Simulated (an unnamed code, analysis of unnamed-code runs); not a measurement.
# AlClO (Pmmn): V_Cl, q = +1, part 2 of 2

Wanted: the geometry of V_Cl at charge +1 in AlClO (Pmmn), and the states that it brings. We take a cell of 96 host atoms with 1 Cl taken out.

unnamed code; plane-wave PAW DFT, PBEsol; relaxation and single points of a defect supercell at fixed charge in a uniform background.

So far: Starting point; Geometry, PBEsol.

## (3) Single point

Level of this step: plane-wave PAW DFT, PBEsol; single point of a charged defect supercell on the structure relaxed with PBEsol (unnamed code).

This run also reports how far each state near the gap is spread.

qp1.point/input.yaml reads:

```yaml
crystal:
  checkpoint: "../qp1.relax_smeared.run"
  host: checkpoint
total_charge: 1
basis:
  ecutwfc: 420
  xc_grid: 2
hamiltonian:
  xc: pbesol
kpoints:
  mp_grid: { grid: [1, 1, 1] }
scf:
  occupations: { method: fermi_dirac, width: 0.01 }
  max_iter: 80
output:
  forces: true
  eigenvalues: true
  charged_corrections:
    epsilon: [3.43, 2.94, 3.12]
    static_epsilon: [9.45, 5.08, 4.65]
    defect_position: [0.5, 0.5, 0.349181]
  eigenstates: { localisation: true }
  populations: true
  band_densities: [{ bands: [v1, v1] }, { bands: [c1, c1] }]
  write_density: true
  write_potential: true
  volumetric_format: npy
  elf: true
checkpoint:
  read: "../qp1.relax_smeared.run"
  write: "../qp1.point.run"
  compress: false
  write_wavefunctions: false
  write_every: 100000
```

Launch:

```bash
> dft run input.yaml --threads 4 --pin off --max-ram 7536MiB --backend cpu --events-out ev --progress --plain --runs-dir out
```

Numbers of over 12 decimals in the logs are rounded to 6 here.

The log of the run:

```text
[...]
crystal.checkpoint: the structure is that of <dir>, a `relax` run, at its step 12: its result, under pbesol at a charge of 1 e; 95 atoms read, 0 with a starting moment; crystal.structure_sha256 for this input is
[...]
Crystal: 95 atoms, lattice volume = 1514.119 Å³
Basis set: ecut = 420 eV, 29527 PW (Γ), exchange–correlation on 144×144×240 points (8 copies of the dense FFT grid, shifted against one another)
Bands: 347, of which v1, the nominal top of the filled ones, is band 252 counted from 1 (251 counted from 0)
Symmetry: 1 space group operations
[...]
k-points: 1
[...]
Stability of the state it starts from, as read at its close in the unpolarized treatment: not read negative (Ritz values of 1 − χ₀K, real part plus size of imaginary part, from 1.0 to 1.2, by its mixing steps under no symmetry)
[...]
SCF iter   1: F=—  HF=-67768.758972 eV  |F-HF|=—  |Δ(HF+E_count)|=         —  Δρ=2.12e-6  dr2=6.97e-8  ethr=4.37e-11  ⟨swp⟩=4.0  Hψ=829  notcnv=0
[...]
SCF iter   2: F=-67768.758972 eV  HF=-67768.758972 eV  |F-HF|=2.24e-8  |Δ(HF+E_count)|=   1.30e-8  Δρ=7.33e-7  dr2=1.63e-8  ethr=1.38e-11  ⟨swp⟩=8.0  Hψ=2007  notcnv=0
SCF 1 converged in 2 iterations: F = -67768.758972 eV  dr2 = 1.63e-8
[...]
WARN: The input density's exchange-correlation potential varies sharply where the density is thin. Do not read a vacuum level from v_tot or v_xc, or from such a field of the output density. [...]
SCF converged after 2 iterations
Free energy (F): -67768.758972 eV
[...]
Internal energy: -67768.758972 eV  (E = F + TS)
E sigma→0 (E₀):  -67768.758972 eV
Fermi energy:    5.390775 eV
[...]
--- Forces (eV/Å), atoms counted from 1 ---
  atom   1  Al    -0.00176422     0.00115863     0.00067414
  atom   2  Al     0.00066225     0.00145647    -0.00056344
  [... 23 atoms left out ...]
  atom  26  Al     0.00034674     0.00184249    -0.00613846
  [... 3 atoms left out ...]
  atom  30  Cl    -0.00276117     0.00014587    -0.00054517
  [... 3 atoms left out ...]
  atom  34  O      0.00038629    -0.00326503     0.00176640
  [... 14 atoms left out ...]
  atom  49  Al    -0.00030399     0.00069159    -0.00439328
  [... 4 atoms left out ...]
  atom  54  Cl     0.00336813    -0.00011138    -0.00071063
  [... 2 atoms left out ...]
  atom  57  O     -0.00233552    -0.00262625     0.00160028
  [... 19 atoms left out ...]
  atom  77  Cl    -0.00009411    -0.00070201    -0.00117480
  [... 2 atoms left out ...]
  atom  80  O      0.00149906     0.00239126     0.00109654
  atom  81  O     -0.00030075     0.00201734     0.00028975
  [... 12 atoms left out ...]
  atom  94  O     -0.00112351     0.00006852     0.00390436
  [... 1 atom left out ...]
  max |Σ_I F_I| component: 6.69e-5 eV/Å
[...]
F Makov-Payne    = n/a  (the rows are of the electrons' constant alone; dft place-levels tells what screens the charge)
[...]
--- Band table (eV) ---
[...]
--- Löwdin populations: 95 sites ---
  site symbol       q [e]
     0     Al      1.8830
     1     Al      1.8830
  [... 23 atoms left out ...]
    25     Al      1.7603
  [... 3 atoms left out ...]
    29     Cl      7.1429
  [... 3 atoms left out ...]
    33      O      6.8056
  [... 14 atoms left out ...]
    48     Al      1.7604
  [... 4 atoms left out ...]
    53     Cl      7.1430
  [... 2 atoms left out ...]
    56      O      6.8056
  [... 19 atoms left out ...]
    76     Cl      7.1608
  [... 2 atoms left out ...]
    79      O      6.8056
    80      O      6.8056
  [... 12 atoms left out ...]
    93      O      6.7855
  [... 1 atom left out ...]
  spilling = 0.008318 (of n_electrons = 504.000000)
--- Band densities, each state counted as filled ---
  window                                       electrons  max residual (eV)  cut levels
  bands: [v1, v1]                               2.000000             1.2e-9           0
  bands: [c1, c1]                               2.000000             1.9e-4           0
```

The job ended after 13 s (4 threads of Arm Neoverse V1, shared host; peak memory 1.7 GiB; 50 s of CPU time).

From eigenstates.tsv, first k-point; energies on the run's zero. The participation number counts the atoms that a state is spread over, of 95; bands count from 0.

```tsv
spin	band	energy (eV)	occupation	participation	largest share on	share
both	246	3.145	2.00	22.9	Cl7	0.07
both	247	3.169	2.00	17.9	Cl17	0.08
both	248	3.179	2.00	9.7	Cl31	0.12
both	249	3.189	2.00	9.7	Cl18	0.12
both	250	3.367	2.00	8.7	Cl56	0.12
both	251	3.380	2.00	8.7	Cl18	0.12
both	252	7.399	0.00	10.7	Al26	0.18
both	253	8.771	0.00	54.5	Al26	0.05
both	254	9.341	0.00	36.0	Al16	0.07
both	255	9.435	0.00	25.6	Al39	0.07
both	256	9.455	0.00	20.6	Al50	0.09
```

Under PBEsol at the zone centre alone, the highest filled state is spread over 9 of 95 atoms, and the lowest empty one, 4.02 eV above it, is spread over 11 of 95 atoms.

Löwdin populations of the atoms near the centre, and their excess over far atoms of the same element, which can also hold differences between inequivalent host sites (the log counts sites from 0):

```tsv
atom	distance from the centre (Å)	electrons	excess
Al26	2.50	1.760	-0.118
Al49	2.51	1.760	-0.118
O94	2.68	6.785	-0.017
Cl30	2.95	7.143	-0.030
Cl54	2.97	7.143	-0.030
O80	3.19	6.806	0.003
O34	3.20	6.806	0.003
O81	3.20	6.806	0.003
```

Smooth density of the highest filled band in the ac plane at fractional y = 0.500, through the centre, with atoms of Cl and O within 0.45 Å of it.

Values in units of 1e-2 Å⁻³, 13 rows by 16 columns, each cell a mean:
```
0.0 0.1 0.0 0.0 0.0 0.0 0.1 0.1 0.0 0.1 0.0 0.0 0.0 0.0 0.1 0.1
2.6 3.3 0.5 0.0 0.0 0.2 2.1 3.7 2.6 3.3 0.5 0.0 0.0 0.2 2.1 3.8
1.2 1.7 0.3 0.0 0.0 0.1 1.1 1.7 1.2 1.6 0.3 0.0 0.0 0.1 1.0 1.8
0.0 0.0 0.0 0.0 0.0 0.0 0.0 0.0 0.0 0.0 0.0 0.0 0.0 0.0 0.0 0.0
0.0 0.0 0.0 0.0 0.0 0.0 0.0 0.0 0.0 0.0 0.0 0.0 0.0 0.0 0.0 0.0
0.0 0.0 0.0 0.0 0.0 0.0 0.0 0.0 0.0 0.0 0.0 0.0 0.0 0.0 0.0 0.0
0.0 0.0 0.0 0.0 0.0 0.0 0.0 0.0 0.0 0.0 0.0 0.0 0.0 0.0 0.0 0.0
0.0 0.0 0.0 0.0 0.0 0.0 0.0 0.0 0.0 0.0 0.0 0.0 0.0 0.0 0.0 0.0
0.0 0.0 0.0 0.0 0.0 0.0 0.0 0.0 0.0 0.0 0.0 0.0 0.0 0.0 0.0 0.0
0.0 0.0 0.0 0.0 0.0 0.0 0.0 0.0 0.0 0.0 0.0 0.0 0.0 0.0 0.0 0.0
0.0 0.0 0.0 0.0 0.0 0.0 0.0 0.0 0.0 0.0 0.0 0.0 0.0 0.0 0.0 0.0
0.0 0.0 0.0 0.0 0.0 0.0 0.0 0.0 0.0 0.0 0.0 0.0 0.0 0.0 0.0 0.0
0.1 0.0 0.0 0.0 0.0 0.0 0.0 0.1 0.1 0.0 0.0 0.0 0.0 0.0 0.0 0.1
```
Columns run along a (9.6 Å), rows up along c (16.6 Å). Atoms in or near the plane, at fractional coordinates: Cl at (0.00, 0.35), Cl at (0.25, 0.15), O at (0.25, 0.48), O at (0.00, 0.02), Cl at (0.00, 0.85), Cl at (0.26, 0.65), O at (0.25, 0.98), O at (0.00, 0.52), Cl at (0.75, 0.15), O at (0.75, 0.48), O at (0.50, 0.02), Cl at (0.50, 0.85), Cl at (0.75, 0.65), O at (0.75, 0.98) and more.

Smooth density of the lowest empty band in the ac plane at fractional y = 0.500, through the centre, with atoms of Cl and O within 0.45 Å of it.

Values in Å⁻³, 13 rows by 16 columns, each cell a mean:
```
0.00 0.00 0.00 0.00 0.00 0.00 0.00 0.00 0.00 0.00 0.00 0.00 0.00 0.00 0.00 0.00
0.00 0.00 0.00 0.00 0.00 0.00 0.00 0.00 0.00 0.00 0.00 0.00 0.00 0.00 0.00 0.00
0.00 0.00 0.00 0.00 0.00 0.00 0.00 0.00 0.00 0.00 0.00 0.00 0.00 0.00 0.00 0.00
0.00 0.00 0.00 0.00 0.00 0.00 0.00 0.00 0.00 0.00 0.00 0.00 0.00 0.00 0.00 0.00
0.00 0.00 0.00 0.00 0.01 0.00 0.00 0.00 0.00 0.00 0.00 0.00 0.00 0.00 0.00 0.00
0.00 0.00 0.00 0.00 0.00 0.00 0.01 0.01 0.02 0.01 0.00 0.00 0.00 0.00 0.00 0.00
0.01 0.00 0.00 0.00 0.03 0.00 0.00 0.06 0.11 0.01 0.00 0.02 0.01 0.00 0.00 0.00
0.00 0.00 0.00 0.00 0.01 0.02 0.06 0.07 0.07 0.06 0.03 0.01 0.00 0.00 0.00 0.00
0.00 0.00 0.00 0.00 0.00 0.01 0.02 0.03 0.03 0.03 0.02 0.01 0.00 0.00 0.00 0.00
0.00 0.00 0.00 0.00 0.00 0.00 0.00 0.00 0.00 0.00 0.00 0.00 0.00 0.00 0.00 0.00
0.00 0.00 0.00 0.00 0.00 0.00 0.00 0.00 0.00 0.00 0.00 0.00 0.00 0.00 0.00 0.00
0.00 0.00 0.00 0.00 0.00 0.00 0.00 0.00 0.00 0.00 0.00 0.00 0.00 0.00 0.00 0.00
0.00 0.00 0.00 0.00 0.00 0.00 0.00 0.00 0.00 0.00 0.00 0.00 0.00 0.00 0.00 0.00
```
Columns run along a (9.6 Å), rows up along c (16.6 Å). Atoms in or near the plane, at fractional coordinates: Cl at (0.00, 0.35), Cl at (0.25, 0.15), O at (0.25, 0.48), O at (0.00, 0.02), Cl at (0.00, 0.85), Cl at (0.26, 0.65), O at (0.25, 0.98), O at (0.00, 0.52), Cl at (0.75, 0.15), O at (0.75, 0.48), O at (0.50, 0.02), Cl at (0.50, 0.85), Cl at (0.75, 0.65), O at (0.75, 0.98) and more.

ELF in the ac plane at fractional y = 0.500, through the centre, with atoms of Cl and O within 0.45 Å of it. It is the smooth field of the valence electrons, not physical close to the nuclei.

Values, 13 rows by 16 columns, each cell a mean:
```
0.44 0.24 0.38 0.71 0.67 0.56 0.19 0.41 0.44 0.24 0.38 0.71 0.67 0.56 0.18 0.41
0.66 0.75 0.30 0.10 0.11 0.17 0.66 0.73 0.66 0.75 0.31 0.10 0.11 0.17 0.66 0.74
0.80 0.72 0.27 0.01 0.01 0.13 0.60 0.80 0.80 0.71 0.27 0.01 0.01 0.13 0.61 0.80
0.10 0.06 0.29 0.55 0.61 0.43 0.13 0.08 0.10 0.07 0.33 0.57 0.60 0.40 0.10 0.08
0.01 0.16 0.75 0.79 0.65 0.84 0.47 0.03 0.01 0.25 0.79 0.75 0.69 0.83 0.36 0.02
0.58 0.39 0.26 0.43 0.46 0.38 0.25 0.43 0.47 0.30 0.31 0.45 0.45 0.33 0.28 0.56
0.61 0.46 0.35 0.70 0.66 0.52 0.33 0.72 0.68 0.53 0.33 0.70 0.66 0.54 0.30 0.64
0.51 0.43 0.25 0.45 0.51 0.35 0.10 0.22 0.27 0.11 0.24 0.48 0.49 0.31 0.34 0.51
0.68 0.85 0.42 0.02 0.01 0.01 0.01 0.00 0.00 0.00 0.01 0.01 0.01 0.20 0.78 0.78
0.49 0.31 0.10 0.18 0.22 0.14 0.03 0.00 0.00 0.01 0.10 0.21 0.21 0.10 0.22 0.45
0.01 0.17 0.70 0.81 0.77 0.80 0.37 0.02 0.01 0.20 0.72 0.81 0.77 0.79 0.34 0.01
0.22 0.18 0.57 0.70 0.65 0.66 0.26 0.19 0.21 0.18 0.56 0.69 0.65 0.66 0.26 0.19
0.68 0.60 0.20 0.47 0.49 0.28 0.40 0.74 0.69 0.59 0.21 0.47 0.49 0.28 0.40 0.75
```
Columns run along a (9.6 Å), rows up along c (16.6 Å). Atoms in or near the plane, at fractional coordinates: Cl at (0.00, 0.35), Cl at (0.25, 0.15), O at (0.25, 0.48), O at (0.00, 0.02), Cl at (0.00, 0.85), Cl at (0.26, 0.65), O at (0.25, 0.98), O at (0.00, 0.52), Cl at (0.75, 0.15), O at (0.75, 0.48), O at (0.50, 0.02), Cl at (0.50, 0.85), Cl at (0.75, 0.65), O at (0.75, 0.98) and more.

From the caveats of place-levels on the PBEsol run of this state at the zone centre alone, each cut to its opening words:

- charge +1: its only k-point is the zone centre, where a defect's energies can be off by tenths of an eV or more
- charge +1: its alignment with the host at atomic sites is doubtful: the mean over the far sites moves by -0.1477 eV from their farther parts to their nearer, more than [...]
- charge +1: the far atoms show a dipole or second moment of the defect's charge, for which the correction takes or leaves out 0.1 eV: further moments aren't read, and the [...]

## (4) What came out

```yaml
charge: +1
total_moment: none, the run has no spin polarisation
energy_gained_in_the_first_finished_relaxation_of_this_state_as_set_up: 6.02 eV, from the randomly displaced start
largest_displacement_from_the_ideal_sites: 0.21 Å
atoms_nearest_to_the_centre: Al 2.50, Al 2.51, O 2.68, Cl 2.95, Cl 2.97, O 3.19, O 3.20, O 3.20, O 3.21 Å
correction_by_place_levels_image_charge_and_alignment_pbesol: 0.08 eV
highest_filled_state_at_the_first_k_point: spread over 9 of 95 atoms
lowest_empty_state_at_the_first_k_point: 4.02 eV above it, spread over 11 of 95 atoms
```

**Reading.** At charge +1 the cell relaxes by 6.02 eV from its start (a figure that depends in part on that start) in its first finished relaxation; after the last one (PBEsol) atoms stand up to 0.21 Å from the ideal sites; at the first k-point the highest filled state is spread over 9 of 95 atoms and the lowest empty one lies 4.02 eV above it. place-levels (PBEsol) holds charge +1 at 0 μB, and puts (+1/0) at 3.43 eV above the valence top, with a gap of 5.65 eV. The energy fell by 6.020 eV from the randomly displaced start; against the sites as typed, Al49 ends farthest off, by 0.21 Å, once the mean shift is taken out. Against a neutral run at the same places, place-levels reads the difference in charge as narrow (1.57 Å where it is widest against the cell, wide from 1.65 Å); the carrier so read can be that of either run. Limits: sampling at the zone centre alone can move energies of charged and open-shell states by tenths of an eV or more in cells of this size; PBEsol makes the gap too small and tends to spread out bound carriers.

[Logs are printed without paths, hosts, clocks, repeated set-up lines and the standing remarks that a program may print on its own settings, such as how far it seeks lower states.]

[Hosts, paths, dates, database ids (printed as entryN), source tags and the programs' standing remarks are cut or masked in the printed files.]

[A defect's name tells the site on which it was built; relaxed atoms can leave that site.]

[For some hosts the program warned that the k-mesh of the response run may be too coarse for force constants and the static dielectric constant; such warnings are not shown here.]
